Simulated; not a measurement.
# V_Li (0) in a 64-atom cell of LiF (Fm-3m)

How does the lattice of LiF (Fm-3m) respond to V_Li at charge 0, and which states lie at the filling edge? The model is a cell of 64 host atoms with 1 Li taken out.

Calculated with an electronic-structure code; plane-wave PAW DFT, PBEsol; relaxation and single points of a defect supercell.

### Step 1. The structure

The cell holds 63 atoms: 31 Li and 32 F. Cell: a = 8.013 Å, b = 8.013 Å, c = 8.013 Å, α = 90.0°, β = 90.0°, γ = 90.0°. It derives from LiF (space group Fm-3m). Nearest the centre at fractional (0.500, 0.500, 0.500): F31 at 2.00 Å, F62 at 2.00 Å, F61 at 2.00 Å, F60 at 2.00 Å, F53 at 2.00 Å, F46 at 2.00 Å, Li19 at 2.83 Å, Li12 at 2.83 Å.

As a file:

```xyz
63
Lattice="8.0132 0.0000 0.0000 0.0000 8.0132 0.0000 0.0000 0.0000 8.0132" Properties=species:S:1:pos:R:3 pbc="T T T"
Li    0.0000    0.0000    0.0000
Li    0.0000    2.0033    2.0033
Li    2.0033    0.0000    2.0033
Li    2.0033    2.0033    0.0000
F     0.0000    0.0000    2.0033
F     0.0000    2.0033    0.0000
F     2.0033    0.0000    0.0000
F     2.0033    2.0033    2.0033
Li    0.0000    0.0000    4.0066
Li    0.0000    2.0033    6.0099
Li    2.0033    0.0000    6.0099
Li    2.0033    2.0033    4.0066
F     0.0000    0.0000    6.0099
F     0.0000    2.0033    4.0066
F     2.0033    0.0000    4.0066
F     2.0033    2.0033    6.0099
Li    0.0000    4.0066    0.0000
Li    0.0000    6.0099    2.0033
Li    2.0033    4.0066    2.0033
Li    2.0033    6.0099    0.0000
F     0.0000    4.0066    2.0033
F     0.0000    6.0099    0.0000
F     2.0033    4.0066    0.0000
F     2.0033    6.0099    2.0033
Li    0.0000    4.0066    4.0066
Li    0.0000    6.0099    6.0099
Li    2.0033    4.0066    6.0099
Li    2.0033    6.0099    4.0066
F     0.0000    4.0066    6.0099
F     0.0000    6.0099    4.0066
F     2.0033    4.0066    4.0066
F     2.0033    6.0099    6.0099
Li    4.0066    0.0000    0.0000
Li    4.0066    2.0033    2.0033
Li    6.0099    0.0000    2.0033
Li    6.0099    2.0033    0.0000
F     4.0066    0.0000    2.0033
F     4.0066    2.0033    0.0000
F     6.0099    0.0000    0.0000
F     6.0099    2.0033    2.0033
Li    4.0066    0.0000    4.0066
Li    4.0066    2.0033    6.0099
Li    6.0099    0.0000    6.0099
Li    6.0099    2.0033    4.0066
F     4.0066    0.0000    6.0099
F     4.0066    2.0033    4.0066
F     6.0099    0.0000    4.0066
F     6.0099    2.0033    6.0099
Li    4.0066    4.0066    0.0000
Li    4.0066    6.0099    2.0033
Li    6.0099    4.0066    2.0033
Li    6.0099    6.0099    0.0000
F     4.0066    4.0066    2.0033
F     4.0066    6.0099    0.0000
F     6.0099    4.0066    0.0000
F     6.0099    6.0099    2.0033
Li    4.0066    6.0099    6.0099
Li    6.0099    4.0066    6.0099
Li    6.0099    6.0099    4.0066
F     4.0066    4.0066    6.0099
F     4.0066    6.0099    4.0066
F     6.0099    4.0066    4.0066
F     6.0099    6.0099    6.0099
```

Known beforehand: the electronic dielectric constant, 2.09, and the static one, 9.46, from a response run on this crystal (DFPT, PBEsol) at that run's own cell.

The cell's shortest repeat is 8.0 Å.

The run is spin-polarised, with the moment locked to 1 μB.

### Step 2. Relaxing the atoms, PBEsol

Each atom starts 0.05 Å or so off its site in a random direction: a symmetric start keeps its symmetry, and would miss off-centre moves and Jahn–Teller distortions. Forces are taken at one point at (¼, ¼, ¼). The electron count is odd, so at least one spin is unpaired; this run locks the moment at 1 μB.

A first try with fixed occupations did not converge (122 cycles in all, 93 s). This run has a Fermi–Dirac width of 0.01 eV.

q0_M1.relax_smeared/input.yaml

```yaml
crystal:
  lattice:
    - [4.0065877, 0.0, 0.0]
    - [0.0, 4.0065877, 0.0]
    - [0.0, 0.0, 4.0065877]
  atoms:
    - { symbol: Li, position: [0.0, 0.0, 0.0] }
    - { symbol: Li, position: [0.0, 0.5, 0.5] }
    - { symbol: Li, position: [0.5, 0.0, 0.5] }
    - { symbol: Li, position: [0.5, 0.5, 0.0] }
    - { symbol: F, position: [0.0, 0.0, 0.5] }
    - { symbol: F, position: [0.0, 0.5, 0.0] }
    - { symbol: F, position: [0.5, 0.0, 0.0] }
    - { symbol: F, position: [0.5, 0.5, 0.5] }
  supercell: [2, 2, 2]
  defects: [{ vacancy: 56 }]
basis:
  ecutwfc: 420
  xc_grid: 2
hamiltonian:
  xc: pbesol
  pseudopotentials: { kind: paw, paw: { folder: soft_1 }, xc_functional: pbe }
kpoints:
  mp_grid: { grid: [1, 1, 1], shift: [0.25, 0.25, 0.25] }
magnetization:
  spin_polarized: true
  initial_magnetization: 1
  spin_locking: { lock_magnetization: hard }
scf:
  occupations: { method: fermi_dirac, width: 0.01 }
  max_iter: 60
output:
  forces: true
  charged_corrections: { epsilon: 2.09, static_epsilon: 9.46 }
relax:
  f_tol: 0.02
  max_steps: 80
  random_displacement: { amplitude: 0.05, seed: 3711 }
checkpoint:
  write: "../q0_M1.relax_smeared.run"
  compress: false
  write_wavefunctions: true
  write_every: 100000
```

The run is started by

```
$ dft run input.yaml --threads 4 --pin off --max-ram 7536MiB --backend cpu --events-out ev --progress --plain --runs-dir out
```

Numbers of over 12 decimals in the logs are rounded to 6 here.

What it wrote:

```text
[... repeated set-up lines and file paths are left out, and long positions are rounded to six places ...]
Engine: dft, aarch64-unknown-linux-gnu
Pseudopotentials: kind: paw
Pseudopotential: Li, paw, valence charge 3, recommended cutoff 420 eV (normal), soft_1/Li.paw
Pseudopotential: F, paw, valence charge 7, recommended cutoff 420 eV (normal), soft_1/F.paw
Functional definition: PBEsol
  exchange = pbesol_x
  correlation = pbesol_c
Crystal: 63 atoms, lattice volume = 514.534 Å³
Basis set: ecut = 420 eV, 10059 PW (Γ), exchange–correlation on 108×108×108 points (8 copies of the dense FFT grid, shifted against one another)
Bands: 222, of which v1, the nominal top of the filled ones, is band 159 counted from 1 (158 counted from 0)
Symmetry: 1 space group operations
k-points: 1
Non-local potential: Li, projectors of the file, l = 0: 3, l = 1: 2, l = 2: 1
Non-local potential: F, projectors of the file, l = 0: 2, l = 1: 2, l = 2: 1
PAW form: soft (Blöchl's): semilocal exchange-correlation on the pseudo side does not see the compensation charge
PAW frozen core: F, regenerated for the run's functional, and the local potential with it (the file was generated under x = pbe(κ = 0.804, μ = 0.219515), c = pbe(β = 0.066725))
PAW one-centre angular grid: Li, 110 points (default); XC on 64 Gauss nodes
PAW one-centre angular grid: F, 110 points (default); XC on 64 Gauss nodes
Initial density: superposition of atomic densities (chi_scale 0.1, normalization cell, long waves kept (reshape's long-wave potential 0.30 eV rms))
Starting moments: Σ|m| = 1 μB on 63 of 63 sites
Initial wavefunctions: pseudopotential atomic-orbital guess
Functional: x = pbesol(κ = 0.804, μ = 0.123457), c = pbesol(β = 0.046)
SCF iter   1: F=—  HF=-31998.233331 eV  |F-HF|=—  |Δ(HF+E_count)|=         —  Δρ=4.13e-2 (↑2.94e-2 ↓4.13e-2)  dr2=1.60e1  dr2_m=7.15e-1  M=1.000 μB ∫|m|=1.042 μB  β_m=0.30  ethr=3.10e-3  ⟨swp⟩=6.0  Hψ=1931  notcnv=0  defer=54
preconditioner: auto → Resta (q_TF=auto, 2.517 Å⁻¹)  ε∞=2.9  [insulator: Δε(μ)=0.127 eV  Ē_g=19.208 eV  σ=0.010 eV  W_gap=1.00  n_scr=146 (ndim 8)  ℏωp=26.1 eV  f_vac=0.000  D(μ)=0.35/eV (n_scr^D=0)  ε∞_Penn≈2.9]
spin=Collinear: Resta preconditioning applied to the charge; magnetization (m = ρ↑ − ρ↓) channel mixes plain (no charge-response kernel on spin).
SCF iter   2: F=—  HF=-31998.566758 eV  |F-HF|=—  |Δ(HF+E_count)|=   3.33e-1  Δρ=3.50e-2 (↑2.06e-2 ↓3.50e-2)  dr2=9.74e0  dr2_m=7.96e-1  M=1.000 μB ∫|m|=1.060 μB  β_m=0.40  ethr=3.10e-3  ⟨swp⟩=2.0  Hψ=557  notcnv=0  defer=116
SCF iter   3: F=—  HF=-31999.517214 eV  |F-HF|=—  |Δ(HF+E_count)|=   9.50e-1  Δρ=2.78e-2 (↑1.51e-2 ↓2.78e-2)  dr2=6.00e0  dr2_m=5.16e-1  M=1.000 μB ∫|m|=1.104 μB  β_m=0.43  ethr=3.07e-3  ⟨swp⟩=2.5  Hψ=538  notcnv=0  defer=116
SCF iter   4: F=—  HF=-31999.835349 eV  |F-HF|=—  |Δ(HF+E_count)|=   3.18e-1  Δρ=2.57e-2 (↑5.50e-3 ↓2.57e-2)  dr2=3.64e0  dr2_m=6.75e-1  M=1.000 μB ∫|m|=1.105 μB  β_m=0.44  ethr=1.89e-3  ⟨swp⟩=3.0  Hψ=530  notcnv=0  defer=110
SCF iter   5: F=—  HF=-31999.779792 eV  |F-HF|=—  |Δ(HF+E_count)|=   5.56e-2  Δρ=2.01e-2 (↑4.67e-3 ↓2.01e-2)  dr2=2.27e0  dr2_m=4.09e-1  M=1.000 μB ∫|m|=1.102 μB  β_m=0.40  ethr=1.15e-3  ⟨swp⟩=2.0  Hψ=457  notcnv=0  defer=110
SCF iter   6: F=—  HF=-31999.696279 eV  |F-HF|=—  |Δ(HF+E_count)|=   8.35e-2  Δρ=2.32e-2 (↑4.01e-3 ↓2.32e-2)  dr2=2.95e0  dr2_m=5.52e-1  M=1.000 μB ∫|m|=1.096 μB  β_m=0.32  ethr=7.17e-4  ⟨swp⟩=2.0  Hψ=444  notcnv=0  defer=110
SCF iter   7: F=—  HF=-31999.604444 eV  |F-HF|=—  |Δ(HF+E_count)|=   9.18e-2  Δρ=1.51e-2 (↑2.27e-3 ↓1.51e-2)  dr2=1.21e0  dr2_m=2.40e-1  M=1.000 μB ∫|m|=1.085 μB  β_m=0.29  ethr=7.17e-4  ⟨swp⟩=2.0  Hψ=432  notcnv=0  defer=110
SCF iter   8: F=—  HF=-31999.571620 eV  |F-HF|=—  |Δ(HF+E_count)|=   3.28e-2  Δρ=1.36e-2 (↑1.40e-3 ↓1.36e-2)  dr2=8.79e-1  dr2_m=2.24e-1  M=1.000 μB ∫|m|=1.075 μB  β_m=0.28  ethr=3.82e-4  ⟨swp⟩=1.0  Hψ=334  notcnv=0  defer=110
SCF iter   9: F=—  HF=-31999.560769 eV  |F-HF|=—  |Δ(HF+E_count)|=   1.09e-2  Δρ=8.43e-3 (↑1.25e-3 ↓8.43e-3)  dr2=3.42e-1  dr2_m=8.69e-2  M=1.000 μB ∫|m|=1.064 μB  β_m=0.20  ethr=2.77e-4  ⟨swp⟩=1.0  Hψ=334  notcnv=0  defer=110
SCF iter  10: F=—  HF=-31999.596253 eV  |F-HF|=—  |Δ(HF+E_count)|=   3.55e-2  Δρ=1.44e-2 (↑1.24e-3 ↓1.44e-2)  dr2=1.05e0  dr2_m=2.26e-1  M=1.000 μB ∫|m|=1.078 μB  β_m=0.22  ethr=1.08e-4  ⟨swp⟩=2.5  Hψ=448  notcnv=0  defer=110  recentre
SCF iter  11: F=—  HF=-31999.565443 eV  |F-HF|=—  |Δ(HF+E_count)|=   3.08e-2  Δρ=7.35e-3 (↑7.62e-4 ↓7.35e-3)  dr2=2.75e-1  dr2_m=5.85e-2  M=1.000 μB ∫|m|=1.065 μB  β_m=0.24  ethr=1.08e-4  ⟨swp⟩=2.0  Hψ=337  notcnv=0  defer=110
SCF iter  12: F=—  HF=-31999.562222 eV  |F-HF|=—  |Δ(HF+E_count)|=   3.22e-3  Δρ=6.44e-3 (↑4.78e-4 ↓6.44e-3)  dr2=1.93e-1  dr2_m=4.62e-2  M=1.000 μB ∫|m|=1.064 μB  β_m=0.28  ethr=8.67e-5  ⟨swp⟩=1.0  Hψ=423  notcnv=0  defer=110
SCF iter  13: F=—  HF=-31999.559500 eV  |F-HF|=—  |Δ(HF+E_count)|=   2.72e-3  Δρ=3.42e-3 (↑3.25e-4 ↓3.42e-3)  dr2=5.37e-2  dr2_m=1.35e-2  M=1.000 μB ∫|m|=1.061 μB  β_m=0.23  ethr=6.10e-5  ⟨swp⟩=1.0  Hψ=423  notcnv=0  defer=110
SCF iter  14: F=—  HF=-31999.558815 eV  |F-HF|=—  |Δ(HF+E_count)|=   6.85e-4  Δρ=1.83e-3 (↑2.16e-4 ↓1.83e-3)  dr2=1.47e-2  dr2_m=4.00e-3  M=1.000 μB ∫|m|=1.061 μB  β_m=0.21  ethr=1.69e-5  ⟨swp⟩=1.0  Hψ=334  notcnv=0  defer=110
SCF iter  15: F=—  HF=-31999.558763 eV  |F-HF|=—  |Δ(HF+E_count)|=   5.21e-5  Δρ=8.54e-4 (↑1.85e-4 ↓8.54e-4)  dr2=2.75e-3  dr2_m=9.35e-4  M=1.000 μB ∫|m|=1.061 μB  β_m=0.27  ethr=4.64e-6  ⟨swp⟩=2.0  Hψ=336  notcnv=0  defer=110
SCF iter  16: F=—  HF=-31999.559890 eV  |F-HF|=—  |Δ(HF+E_count)|=   1.13e-3  Δρ=1.46e-3 (↑1.01e-4 ↓1.46e-3)  dr2=1.12e-2  dr2_m=2.49e-3  M=1.000 μB ∫|m|=1.062 μB  β_m=0.23  ethr=8.67e-7  ⟨swp⟩=2.5  Hψ=444  notcnv=0  defer=110  recentre
SCF iter  17: F=—  HF=-31999.559604 eV  |F-HF|=—  |Δ(HF+E_count)|=   2.85e-4  Δρ=4.84e-4 (↑9.21e-5 ↓4.84e-4)  dr2=1.02e-3  dr2_m=2.71e-4  M=1.000 μB ∫|m|=1.061 μB  β_m=0.18  ethr=8.67e-7  ⟨swp⟩=1.0  Hψ=334  notcnv=0  defer=110
SCF iter  18: F=—  HF=-31999.559619 eV  |F-HF|=—  |Δ(HF+E_count)|=   1.46e-5  Δρ=3.35e-4 (↑5.99e-5 ↓3.35e-4)  dr2=4.73e-4  dr2_m=1.38e-4  M=1.000 μB ∫|m|=1.062 μB  β_m=0.16  ethr=3.20e-7  ⟨swp⟩=1.0  Hψ=334  notcnv=0  defer=110
SCF iter  19: F=—  HF=-31999.559628 eV  |F-HF|=—  |Δ(HF+E_count)|=   9.37e-6  Δρ=2.82e-4 (↑3.54e-5 ↓2.82e-4)  dr2=4.08e-4  dr2_m=9.19e-5  M=1.000 μB ∫|m|=1.062 μB  β_m=0.14  ethr=1.49e-7  ⟨swp⟩=1.0  Hψ=389  notcnv=0  defer=110
[...]
SCF iter   3: F=—  HF=-32000.176720 eV  |F-HF|=—  |Δ(HF+E_count)|=   1.43e-2  Δρ=8.81e-3 (↑9.68e-4 ↓8.81e-3)  dr2=4.43e-1  dr2_m=8.30e-2  M=1.000 μB ∫|m|=1.088 μB  β_m=0.20  ethr=2.47e-5  ⟨swp⟩=2.0  Hψ=474  notcnv=0  defer=110  recentre
SCF iter   4: F=—  HF=-32000.157974 eV  |F-HF|=—  |Δ(HF+E_count)|=   1.87e-2  Δρ=1.76e-3 (↑7.49e-4 ↓1.76e-3)  dr2=2.17e-2  dr2_m=2.73e-3  M=1.000 μB ∫|m|=1.064 μB  β_m=0.24  ethr=2.47e-5  ⟨swp⟩=2.0  Hψ=373  notcnv=0  defer=110
SCF iter   5: F=—  HF=-32000.157578 eV  |F-HF|=—  |Δ(HF+E_count)|=   3.95e-4  Δρ=2.49e-3 (↑4.77e-4 ↓2.49e-3)  dr2=3.53e-2  dr2_m=6.61e-3  M=1.000 μB ∫|m|=1.065 μB  β_m=0.19  ethr=6.84e-6  ⟨swp⟩=2.0  Hψ=350  notcnv=0  defer=110
SCF iter   6: F=—  HF=-32000.155645 eV  |F-HF|=—  |Δ(HF+E_count)|=   1.93e-3  Δρ=6.84e-4 (↑2.19e-4 ↓6.84e-4)  dr2=3.44e-3  dr2_m=4.58e-4  M=1.000 μB ∫|m|=1.064 μB  β_m=0.23  ethr=6.84e-6  ⟨swp⟩=2.0  Hψ=350  notcnv=0  defer=110
SCF iter   7: F=—  HF=-32000.155769 eV  |F-HF|=—  |Δ(HF+E_count)|=   1.24e-4  Δρ=1.12e-3 (↑1.68e-4 ↓1.12e-3)  dr2=4.99e-3  dr2_m=1.60e-3  M=1.000 μB ∫|m|=1.064 μB  β_m=0.19  ethr=1.09e-6  ⟨swp⟩=1.0  Hψ=334  notcnv=0  defer=110
SCF iter   8: F=—  HF=-32000.155653 eV  |F-HF|=—  |Δ(HF+E_count)|=   1.17e-4  Δρ=7.74e-4 (↑1.43e-4 ↓7.74e-4)  dr2=2.28e-3  dr2_m=8.27e-4  M=1.000 μB ∫|m|=1.064 μB  β_m=0.24  ethr=1.09e-6  ⟨swp⟩=1.0  Hψ=334  notcnv=0  defer=110
SCF iter   9: F=—  HF=-32000.155678 eV  |F-HF|=—  |Δ(HF+E_count)|=   2.50e-5  Δρ=4.99e-4 (↑9.78e-5 ↓4.99e-4)  dr2=1.56e-3  dr2_m=2.47e-4  M=1.000 μB ∫|m|=1.064 μB  β_m=0.24  ethr=7.19e-7  ⟨swp⟩=1.0  Hψ=334  notcnv=0  defer=110
SCF iter  10: F=—  HF=-32000.155660 eV  |F-HF|=—  |Δ(HF+E_count)|=   1.78e-5  Δρ=3.13e-4 (↑5.78e-5 ↓3.13e-4)  dr2=5.76e-4  dr2_m=1.02e-4  M=1.000 μB ∫|m|=1.064 μB  β_m=0.21  ethr=4.93e-7  ⟨swp⟩=1.0  Hψ=334  notcnv=0  defer=110
SCF iter  11: F=—  HF=-32000.155636 eV  |F-HF|=—  |Δ(HF+E_count)|=   2.36e-5  Δρ=9.12e-5 (↑3.31e-5 ↓9.12e-5)  dr2=4.62e-5  dr2_m=8.04e-6  M=1.000 μB ∫|m|=1.064 μB  β_m=0.23  ethr=1.82e-7  ⟨swp⟩=1.0  Hψ=334  notcnv=0  defer=110
SCF iter  12: F=—  HF=-32000.156408 eV  |F-HF|=—  |Δ(HF+E_count)|=   7.72e-4  Δρ=4.71e-5 (↑1.72e-5 ↓4.71e-5)  dr2=7.03e-6  dr2_m=2.54e-6  M=1.000 μB ∫|m|=1.064 μB  β_m=0.33  ethr=1.46e-8  ⟨swp⟩=1.0  Hψ=444  notcnv=0  defer=110
SCF iter  13: F=—  HF=-32000.156410 eV  |F-HF|=—  |Δ(HF+E_count)|=   1.38e-6  Δρ=6.90e-5 (↑7.93e-6 ↓6.90e-5)  dr2=2.46e-5  dr2_m=5.34e-6  M=1.000 μB ∫|m|=1.064 μB  β_m=0.25  ethr=2.22e-9  ⟨swp⟩=1.5  Hψ=431  notcnv=0  defer=110  recentre
SCF iter  14: F=—  HF=-32000.156409 eV  |F-HF|=—  |Δ(HF+E_count)|=   3.19e-7  Δρ=2.66e-5 (↑4.85e-6 ↓2.66e-5)  dr2=3.21e-6  dr2_m=8.37e-7  M=1.000 μB ∫|m|=1.064 μB  β_m=0.22  ethr=2.22e-9  ⟨swp⟩=1.0  Hψ=334  notcnv=0  defer=110
SCF iter  15: F=—  HF=-32000.156409 eV  |F-HF|=—  |Δ(HF+E_count)|=   2.73e-8  Δρ=2.10e-5 (↑3.60e-6 ↓2.10e-5)  dr2=2.12e-6  dr2_m=5.06e-7  M=1.000 μB ∫|m|=1.064 μB  β_m=0.18  ethr=1.01e-9  ⟨swp⟩=1.0  Hψ=334  notcnv=0  defer=110
SCF iter  16: F=-32000.156409 eV  HF=-32000.156409 eV  |F-HF|=5.07e-9  |Δ(HF+E_count)|=   5.14e-8  Δρ=3.62e-6 (↑2.24e-6 ↓3.62e-6)  dr2=9.02e-8  dr2_m=1.16e-8  M=1.000 μB ∫|m|=1.064 μB  ethr=3.15e-11  ⟨swp⟩=2.0  Hψ=1104  notcnv=0
SCF 4 converged in 16 iterations: F = -32000.156409 eV  dr2 = 9.02e-8
relax step   4: F+E_penalty+E_count = -32000.15640931 eV  Δ(F+E_penalty+E_count) = -9.320e-3 eV  max|allowed force component| = 1.767e-2 eV/Å  Δτ_max = 0.0207 Å  (16 SCF iters, accepted)
NSCF: frozen V_eff on 1 k-points
the band table was solved once a step of the walk had ended and its energy, with any forces and stress, was formed, with the checks that follow a solve (1922 applications of the Hamiltonian). They found nothing against the state; [...]
SCF converged after 16 iterations
Stability checked in part: among states of this total moment the steps that led to this state did not find it unstable. No probe was made; neither looks for a lower state of another moment (fixed_total_moment; see scf.lower_state_search)
Magnetization: 1.0000 μB (159.0000 up, 158.0000 down)
Absolute magnetization: 1.0636 μB (∫|ρ↑−ρ↓|, with the PAW one-centre terms)
Spin contamination: 0.0003 ħ² per cell (⟨S²⟩ above its minimum at these occupations)
Per-site moments (μB) at R_I (Å): [(-6.228749498894883e-5, 0.824631), (-0.00015576, 0.822941), (-0.000163709, 0.823270), [... 60 left out ...]
Free energy (F): -32000.156409 eV
Harris-Foulkes:  -32000.156409 eV  (|F-HF|=5.07e-9)
Internal energy: -32000.134050 eV  (E = F + TS)
E sigma→0 (E₀):  -32000.145230 eV
Entropy (-TS):   -0.022359 eV (-0.355 meV/atom)
Fermi energy:    0.834998 (↑ 5.553645, ↓ 0.834998) eV
--- Per-component energies (eV) ---
  E_band       = -3701.869067
  E_kinetic    = 6876.211039
  E_local      = -20835.640694  (includes V_loc(G=0)·N_el)
  E_nonlocal   = 2201.039268
  E_hartree    = 7214.512582
  E_xc         = -2733.958572
  E_vxc        = -3531.591806  (∫ρ·V_xc dr)
  E_paw        = -7044.470375  (= ΣΔE_a)
  E_vpaw       = -2840.949010  (= ΣTr[D̂ρ^β])
  E_aug_tail   = 0.030980  (compensation charges beyond the density's cutoff)
  E_ewald      = -17679.216443
  E_core_change = 1.358165  (= ΣΔE_core)
  E_smearing   = -0.022359  (= −TS)
  E_closure    = -0.000000  (closes the sum)
  Σ components = -32000.156409   (vs F -32000.156409, Δ=0.00e0)
--- Forces (eV/Å), atoms counted from 1 ---
  atom   1  Li    -0.00095757     0.00003383     0.00198976
  atom   2  Li    -0.01023391    -0.00527430    -0.00562220
  [... 9 atoms left out ...]
  atom  12  Li     0.01158597     0.00943127     0.01011955
  [... 6 atoms left out ...]
  atom  19  Li     0.00506836     0.00972214     0.00885208
  [... 11 atoms left out ...]
  atom  31  F     -0.00532342    -0.00387394    -0.00427460
  [... 10 atoms left out ...]
  atom  42  Li    -0.00079927     0.01445398    -0.00179773
  [... 1 atom left out ...]
  atom  44  Li    -0.00986346     0.00508588    -0.00016883
  [... 1 atom left out ...]
  atom  46  F     -0.00242682    -0.00252030    -0.00413395
  [... 6 atoms left out ...]
  atom  53  F     -0.00254989     0.00016112    -0.00707863
  [... 6 atoms left out ...]
  atom  60  F      0.00057693     0.00242800     0.00197488
  atom  61  F      0.00162529     0.00454587     0.00357049
  atom  62  F      0.00064588     0.00082501    -0.00118027
  [... 1 atom left out ...]
  max |Σ_I F_I| component: 2.56e-5 eV/Å
--- Band table (eV) ---
  k-point 0 ↑: bands = ["-39.3613", "-39.3458", "-39.3413", "-39.3411", [... 214 left out ...] "17.8812", "18.5864", "18.5875", "18.6312"]
  k-point 0 ↓: bands = ["-39.3617", "-39.3462", "-39.3417", "-39.3415", [... 214 left out ...] "17.8867", "18.5887", "18.5898", "18.6387"]
--- Relaxed structure (4 steps of the walk, 4 accepted, 0 SCFs on fresh bases) ---
  F+E_penalty+E_count = -32000.15640931 eV   max|allowed force component| = 1.767e-2 eV/Å
  atoms:
    - { symbol: Li, position: [8.520807769862481e-6, 2.89535019214062e-5, 4.461949787915358e-5] }
    - { symbol: Li, position: [-0.000175, 0.250993, 0.251054] }
    [... 9 atoms left out ...]
    - { symbol: Li, position: [0.255551, 0.255730, 0.500123] }
    [... 6 atoms left out ...]
    - { symbol: Li, position: [0.255865, 0.500114, 0.255861] }
    [... 11 atoms left out ...]
    - { symbol: F, position: [0.237816, 0.500197, 0.500241] }
    [... 10 atoms left out ...]
    - { symbol: Li, position: [0.500056, 0.255883, 0.743686] }
    [... 1 atom left out ...]
    - { symbol: Li, position: [0.744028, 0.256257, 0.500081] }
    [... 1 atom left out ...]
    - { symbol: F, position: [0.500142, 0.237975, 0.500245] }
    [... 6 atoms left out ...]
    - { symbol: F, position: [0.500120, 0.500152, 0.237872] }
    [... 6 atoms left out ...]
    - { symbol: F, position: [0.499919, 0.499948, 0.762158] }
    - { symbol: F, position: [0.499904, 0.762139, 0.499895] }
    - { symbol: F, position: [0.762295, 0.499915, 0.500046] }
    [... 1 atom left out ...]
```

It took 83 s on 4 threads of Arm Neoverse V1, shared host; peak memory 1.5 GiB.

The steps of the relaxation:

```
step  energy less that of the first step (eV)  largest force component (eV/Å)
   1                                   0.0000                          0.5869
   2                                  -0.3132                          0.3116
   3                                  -0.5875                          0.0725
   4                                  -0.5968                          0.0177
```

The atoms that moved most (Å, from the sites as typed, ahead of the random displacement):

```
atom      dx      dy      dz  length
 F62   0.099  -0.001   0.000   0.099
 F53   0.001   0.001  -0.098   0.098
 F31  -0.098   0.001   0.001   0.098
 F61  -0.001   0.097  -0.002   0.097
 F46   0.001  -0.097   0.001   0.097
 F60  -0.001  -0.001   0.097   0.097
Li51  -0.050   0.000   0.050   0.071
Li34   0.000   0.051   0.049   0.071
```

The largest force component ends at 0.0177 eV/Å, within the tolerance of 0.02 eV/Å. The energy fell by 0.60 eV, counted from the randomly displaced start.

The atoms nearest to the centre after the run:

```
atom  distance (Å)
 F46         2.100
 F53         2.100
 F61         2.101
 F60         2.101
 F31         2.101
 F62         2.102
Li34         2.762
Li51         2.762
Li50         2.764
Li44         2.764
Li42         2.764
Li28         2.764
Li27         2.766
Li19         2.767
Li59         2.767
Li12         2.769
```

(Continued in part 2 of 2.)

[Logs are printed without paths, hosts, clocks, repeated set-up lines and the standing remarks that a program may print on its own settings, such as how far it seeks lower states.]

[Hosts, paths, dates, database ids (printed as entryN), source tags and the programs' standing remarks are cut or masked in the printed files.]

[A defect's name tells the site on which it was built; relaxed atoms can leave that site.]

[For some hosts the program warned that the k-mesh of the response run may be too coarse for force constants and the static dielectric constant; such warnings are not shown here.]
